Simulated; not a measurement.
# Electron–phonon scattering in TePd (P6_3/mmc)

Question: is the lattice of TePd (P6_3/mmc) stable, and if so, what are its coupling constant and resistivity?

Calculated with an electronic-structure code; DFT PBEsol, scalar-relativistic, plane waves, PAW.

The experiments to compare with:

“PdTe a 4.5K Type II BCS Superconductor” (2014, arxiv:1411.1181) reports for PdTe, by low-temperature heat capacity fit (polycrystalline, solid-state reaction at 750 C): Sommerfeld coefficient γ (normal-state electronic specific heat coefficient) 6.01 mJ/(mol K²).

Most raw output is cut from this account.

## (1) The starting structure

Symmetry: P6_3/mmc, No. 194, hexagonal system. Conventional cell: a = 4.152 Å, b = 4.152 Å, c = 5.672 Å, α = 90.00°, β = 90.00°, γ = 120.00°. Te has 6 Pd at 2.79 Å nearest. Pd has 6 Te at 2.79 Å and 2 Pd at 2.84 Å nearest. Farther neighbours and most contacts between anions are not listed.

As a file:

```cif
data_structure
_symmetry_space_group_name_H-M 'P 1'
_symmetry_Int_Tables_number 1
_cell_length_a 4.1521
_cell_length_b 4.1521
_cell_length_c 5.6719
_cell_angle_alpha 90.000
_cell_angle_beta 90.000
_cell_angle_gamma 120.000
_cell_volume 84.68
loop_
_atom_site_label
_atom_site_type_symbol
_atom_site_fract_x
_atom_site_fract_y
_atom_site_fract_z
_atom_site_occupancy
Te1 Te 0.33333 0.66667 0.25000 1
Te2 Te 0.66667 0.33333 0.75000 1
Pd3 Pd 0.00000 0.00000 0.00000 1
Pd4 Pd 0.00000 0.00000 0.50000 1
```

## (2) Relaxing cell and atoms

Lattice constant and positions set the bands and the force constants, so the cell is relaxed first.

Input file input.yaml:

```yaml
crystal:
  lattice:
    - [4.1521, 0.0, 0.0]
    - [-2.07605, 3.5958240791, 0.0]
    - [0.0, 0.0, 5.6719]
  atoms:
    - { symbol: Te, position: [0.3333333333, 0.6666666667, 0.25] }
    - { symbol: Te, position: [0.6666666667, 0.3333333333, 0.75] }
    - { symbol: Pd, position: [0.0, 0.0, 0.0] }
    - { symbol: Pd, position: [0.0, 0.0, 0.5] }
kpoints:
  mp_grid: { grid: [9, 9, 6] }
hamiltonian:
  xc: pbesol
scf:
  occupations: { method: gaussian, width: 0.1 }
output:
  forces: true
  stress: true
  eigenvalues: true
relax:
  adjacent_minimum: "off"
  f_tol: 0.005
  max_steps: 80
  cell: { stress_tol: 0.05 }
```

Launch:

```
$ dft run input.yaml --threads 8 --pin off --max-ram 16384MiB --backend cpu --events-out ev --progress --plain --runs-dir out
```

It took 5.4 s on 8 threads of Arm Neoverse V2, shared host; peak memory 0.55 GiB; 38 s of CPU time.

Relaxation path:

```tsv
step	energy less that of the first step (eV)	largest force component (eV/Å)	pressure (GPa)	volume (Å³)
1	0.0000	0.0000	-0.88	84.68
2	0.0003	0.0000	1.48	82.97
3	-0.0041	0.0000	-0.08	84.07
4	-0.0043	0.0000	0.02	83.99
5*	-0.0041	0.0000	0.02	83.99
```

Relaxation steps marked * repeat the geometry before them on a plane-wave basis chosen anew for their cell, so energy and pressure can jump there. Relaxation step 2 was tried and not accepted.

The run keeps the 24 symmetry operations that it works with, so distortions that break them were not tested.

```tsv
conventional cell, symmetrised	before	after	change
a (Å)	4.152	4.158	+0.1 %
b (Å)	4.152	4.158	+0.1 %
c (Å)	5.672	5.610	-1.1 %
volume (Å³/atom)	21.17	21.00	-0.8 %
```

The relaxed structure:

```xyz
4
Lattice="4.1577 0.0000 0.0000 -2.0789 3.6007 0.0000 0.0000 0.0000 5.6104" Properties=species:S:1:pos:R:3 pbc="T T T"
Te    0.0000    2.4005    1.4026
Te    2.0789    1.2002    4.2078
Pd    0.0000    0.0000    0.0000
Pd    0.0000    0.0000    2.8052
```

This step gave:

- pressure: 0.02275 GPa
- volume per atom: 21.00 Å³
- metallic on mesh: yes
- gap on the k-mesh: 0 eV

The largest force is now zero by symmetry and the largest stress component 0.025 GPa.

## (3) Relaxing tightly for phonons

No force is left; the cell is relaxed once more with another smearing and tight thresholds.

Input file input.yaml:

```yaml
crystal:
  lattice:
    - [4.1577088937, 0.0, 0.0]
    - [-2.0788544468, 3.6006815235, 0.0]
    - [0.0, 0.0, 5.6104398957]
  atoms:
    - { symbol: Te, position: [0.3333333333, 0.6666666667, 0.25] }
    - { symbol: Te, position: [0.6666666667, 0.3333333333, 0.75] }
    - { symbol: Pd, position: [0.0, 0.0, 0.0] }
    - { symbol: Pd, position: [0.0, 0.0, 0.5] }
kpoints:
  mp_grid: { grid: [9, 9, 6] }
hamiltonian:
  xc: pbesol
scf:
  occupations: { method: methfessel_paxton, width: 0.2 }
output:
  forces: true
  stress: true
  eigenvalues: true
relax:
  adjacent_minimum: "off"
  f_tol: 0.001
  max_steps: 60
  cell: { stress_tol: 0.01 }
```

The job ended after 4 s (8 threads; peak memory 0.56 GiB).

Little changed from the start: no atom moved by 0.005 Å and no cell edge by 0.1 %.

This step gave:

```yaml
pressure: 3.06e-4 GPa
```

The largest force is now zero by symmetry and the largest stress component 4.1e-4 GPa, small enough for phonons.

## (4) Phonons: q 2×2×2, k 4×4×4

Before any scattering is computed, the phonons show whether the structure is a minimum.

Input file input.yaml:

```yaml
crystal:
  lattice:
    - [4.1573515881, 0.0, 0.0]
    - [-2.078675794, 3.6003720878, 0.0]
    - [0.0, 0.0, 5.6121897228]
  atoms:
    - { symbol: Te, position: [0.3333333333, 0.6666666667, 0.25] }
    - { symbol: Te, position: [0.6666666667, 0.3333333333, 0.75] }
    - { symbol: Pd, position: [0.0, 0.0, 0.0] }
    - { symbol: Pd, position: [0.0, 0.0, 0.5] }
kpoints:
  mp_grid: { grid: [4, 4, 4] }
hamiltonian:
  xc: pbesol
scf:
  occupations: { method: methfessel_paxton, width: 0.2 }
output:
  eigenvalues: true
phonons:
  method: dfpt
  qmesh: [2, 2, 2]
  temperatures: { t_max: 1000, t_step: 50 }
  qpath:
    path:
      - [[0.0, 0.0, 0.0], [0.5, 0.0, 0.0], [0.33333333, 0.33333333, 0.0], [0.0, 0.0, 0.0], [0.0, 0.0, 0.5], [0.5, 0.0, 0.5], [0.33333333, 0.33333333, 0.5], [0.0, 0.0, 0.5]]
      - [[0.5, 0.0, 0.5], [0.5, 0.0, 0.0]]
      - [[0.33333333, 0.33333333, 0.5], [0.33333333, 0.33333333, 0.0]]
    npoints: 10
```

Elapsed: 23 s, on 8 threads; peak memory 0.76 GiB; 2.7 min of CPU time.

Numbers from this step:

* share of imaginary modes in the plain interpolation between solved wavevectors: 0.0137
* highest frequency, solved or plainly interpolated: 201.8 cm⁻¹

Solved on the 2×2×2 mesh alone; all other wavevectors are interpolated. The phonon branches at the labelled points (cm⁻¹):

```tsv
point	branch 1	branch 2	branch 3	branch 4	branch 9	branch 10	branch 11	branch 12
Γ	0	0	0	80	139	139	140	193
halfway	-22	38	72	85	128	141	141	197
M	-34	46	81	89	123	136	144	202
halfway	23	53	78	81	130	134	144	202
K	62	62	63	73	132	140	140	201
halfway	7	44	71	82	125	141	142	198
Γ	0	0	0	80	139	139	140	193
halfway	34	34	62	62	135	142	142	185
A	52	52	52	52	141	141	162	162
halfway	52	52	62	62	132	132	163	163
L	54	54	74	74	124	124	166	166
halfway	66	66	77	77	133	133	164	164
H	80	80	86	86	136	136	162	162
halfway	56	56	64	64	135	135	163	163
A	52	52	52	52	141	141	162	162
jump to L	54	54	74	74	124	124	166	166
halfway	14	59	78	83	125	136	145	192
M	-34	46	81	89	123	136	144	202
jump to H	80	80	86	86	136	136	162	162
halfway	71	71	77	77	136	138	138	190
K	62	62	63	73	132	140	140	201
```

Lowest modes at the softest wavevector of the mesh. The modes at q = (0.000, 0.500, 0.000) (shares of kinetic energy by element, %) (negative means imaginary):

```tsv
mode	frequency (cm⁻¹)	Te %	Pd %
1	-33.5	36	64
2	45.5	15	85
3	80.8	47	53
4	89.0	100	0
5	90.5	100	0
6	92.9	47	53
```

Displacements in mode 1 (-33.5 cm⁻¹), the largest set to 1, in the home cell:
```
Te1 -0.68  0.00  0.00
Te2  0.68  0.00  0.00
Pd3  1.00  0.00  0.00
Pd4  1.00  0.00  0.00
```

Displacements in mode 5 (90.5 cm⁻¹), the largest set to 1, in the home cell:
```
Te1 1.00 0.00 0.00
Te2 1.00 0.00 0.00
Pd3 0.00 0.00 0.00
Pd4 0.00 0.00 0.00
```

Among the solved wavevectors the lowest mode, translations apart, is -33.5 cm⁻¹, imaginary.

## (5) Lattice stability: q 3×3×2, k 6×6×4

An imaginary mode on so few k-points may come from the sampling, so the phonons are repeated with another q and k mesh.

input.yaml, as its differences from that of step 4:

```diff
@@ -11,3 +11,3 @@
 kpoints:
-  mp_grid: { grid: [4, 4, 4] }
+  mp_grid: { grid: [6, 6, 4] }
 hamiltonian:
@@ -20,3 +20,3 @@
   method: dfpt
-  qmesh: [2, 2, 2]
+  qmesh: [3, 3, 2]
   temperatures: { t_max: 1000, t_step: 50 }
```

Wall time 76 s (8 threads); peak memory 1.2 GiB; 9.5 min of CPU time.

This step gave:

```yaml
zero_point_energy: 0.07790 eV/cell
share_of_imaginary_modes_in_the_plain_interpolation_between_solved_wavevectors: 0
highest_frequency_solved_or_plainly_interpolated: 194.5 cm⁻¹
debye_temperature_second_moment: 208 K
```

Solved on the 3×3×2 mesh alone; all other wavevectors are interpolated. The phonon branches at the labelled points (cm⁻¹):

```tsv
point	branch 1	branch 2	branch 3	branch 4	branch 9	branch 10	branch 11	branch 12
Γ	0	0	0	74	120	128	128	188
halfway	21	25	75	77	116	141	144	192
M	40	53	54	87	120	139	152	194
halfway	53	55	59	85	110	129	149	193
K	60	60	79	79	113	113	145	192
halfway	32	34	74	81	113	140	147	192
Γ	0	0	0	74	120	128	128	188
halfway	34	34	58	58	129	134	134	177
A	51	51	51	51	138	138	152	152
halfway	60	60	60	60	128	128	157	157
L	66	66	67	67	125	125	166	166
halfway	59	59	83	83	136	136	165	165
H	58	58	94	94	142	142	165	165
halfway	57	57	69	69	131	131	158	158
A	51	51	51	51	138	138	152	152
jump to L	66	66	67	67	125	125	166	166
halfway	50	59	60	85	119	143	148	186
M	40	53	54	87	120	139	152	194
jump to H	58	58	94	94	142	142	165	165
halfway	57	57	86	86	129	129	148	185
K	60	60	79	79	113	113	145	192
```

Lowest modes at the softest wavevector of the mesh. The modes at q = (-0.333, 0.000, 0.000) (shares of kinetic energy by element, %):

```tsv
mode	frequency (cm⁻¹)	Te %	Pd %
1	28.9	41	59
2	30.1	55	45
3	75.0	49	51
4	91.4	38	62
5	94.2	0	100
6	95.6	29	71
```

Displacements in mode 1 (28.9 cm⁻¹), the largest set to 1, in the home cell (x, y, z of the real part, then of the imaginary part):
```
Te1 -0.43  0.74  0.00  0.12 -0.20  0.00
Te2  0.11 -0.18  0.00  0.43 -0.75  0.00
Pd3 -0.58  1.00  0.00  0.00  0.01  0.00
Pd4 -0.58  1.00  0.00  0.00  0.01  0.00
```

Displacements in mode 6 (95.6 cm⁻¹), the largest set to 1, in the home cell (x, y, z of the real part, then of the imaginary part):
```
Te1  0.00  0.00 -0.37  0.00  0.00  0.48
Te2  0.00  0.00 -0.41  0.00  0.00  0.45
Pd3 -0.22 -0.13  0.98 -0.04 -0.02  0.17
Pd4  0.22  0.13  0.98  0.04  0.02  0.17
```

Among the solved wavevectors the lowest mode, translations apart, is 28.9 cm⁻¹, so these are real on this k mesh. This mesh lacks the wavevector at which the coarser one was unstable.

## (6) Electron–phonon run: q 3×3×2, k 6×6×4, scattering 12×12×8

Phonons, couplings and the Boltzmann equation in one run.

input.yaml, as its differences from that of step 5:

```diff
@@ -28 +28,5 @@
     npoints: 10
+  electrical_resistivity:
+    mesh: [12, 12, 8]
+    temperatures: [20.0, 50.0, 80.0, 100.0, 150.0, 200.0, 273.0, 300.0, 400.0, 500.0, 600.0, 800.0]
+  superconductivity: { mesh: [12, 12, 8] }
```

It took 6.4 min on 8 threads; peak memory 6.8 GiB; 49 min of CPU time.

This step gave:

```yaml
resistivity_at_300_k: 24.93 μΩ cm, mean of the axes
coupling_constant_lambda: 0.9118
density_of_states_at_the_fermi_level: 1.683 states/eV a spin and cell
log_mean_phonon_energy_omega_log: 9.756 meV
transport_coupling_constant_lambda_tr: 0.9616, 0.9616, 1.001 (xx, yy, zz)
drude_plasma_energy: 5.078, 5.078, 6.561 eV (xx, yy, zz)
resistivity_times_mean_free_path: 15.04, 15.04, 8.585 × 10⁻¹⁶ Ω m² (xx, yy, zz)
second_moment_phonon_energy_omega: 11.51 meV
```

Some points of the scattering mesh along the symmetry lines, up to three branches each (those of largest λ), at most 39 rows; the frequencies are those of the scattering step, which can differ from the solved and plainly interpolated ones; single rows converge slowly. Mode couplings:

```tsv
q1	q2	q3	branch	ħω (meV)	λ_q	half width (meV)
0.3333	0.3333	0	4	10.76	0.605	0.37
0.3333	0.3333	0	5	10.76	0.605	0.37
0.3333	0.3333	0	9	15.12	0.593	0.717
0	0	0.375	1	4.69	0.0359	0.00418
0	0	0.375	2	4.69	0.0359	0.00418
0	0	0.375	3	7.61	0.0271	0.00829
0.4167	0.1667	0.5	1	7.19	0.232	0.0634
0.4167	0.1667	0.5	2	7.19	0.232	0.0634
0.4167	0.1667	0.5	5	12.96	0.0816	0.0725
0.5	0	0.375	2	8.15	0.787	0.277
0.5	0	0.375	3	8.93	0.28	0.118
0.5	0	0.375	8	15.27	0.2	0.247
0.3333	0.3333	0	4	10.76	0.605	0.37
0.3333	0.3333	0	5	10.76	0.605	0.37
0.3333	0.3333	0	9	15.12	0.593	0.717
```

The run reports squared frequencies that differ by up to 50 % between the solve mesh and the fine mesh. By its own test the run is not converged in the mesh. λ = 0.912 and 24.9 μΩ cm at 300 K. The run's own test puts 19 % between its two finest meshes on the component of the resistivity at 300 K that moves most, so it is not converged. By the run's own test λ moves by 41 % between its two finest scattering meshes. A coarser mesh gave an imaginary mode at a wavevector that this mesh lacks.

(Continued in part 2 of 2.)

[Logs are printed without paths, hosts, clocks, repeated set-up lines and the standing remarks that a program may print on its own settings, such as how far it seeks lower states.]

[Hosts, paths, dates, database ids (printed as entryN), source tags and the programs' standing remarks are cut or masked in the printed files.]
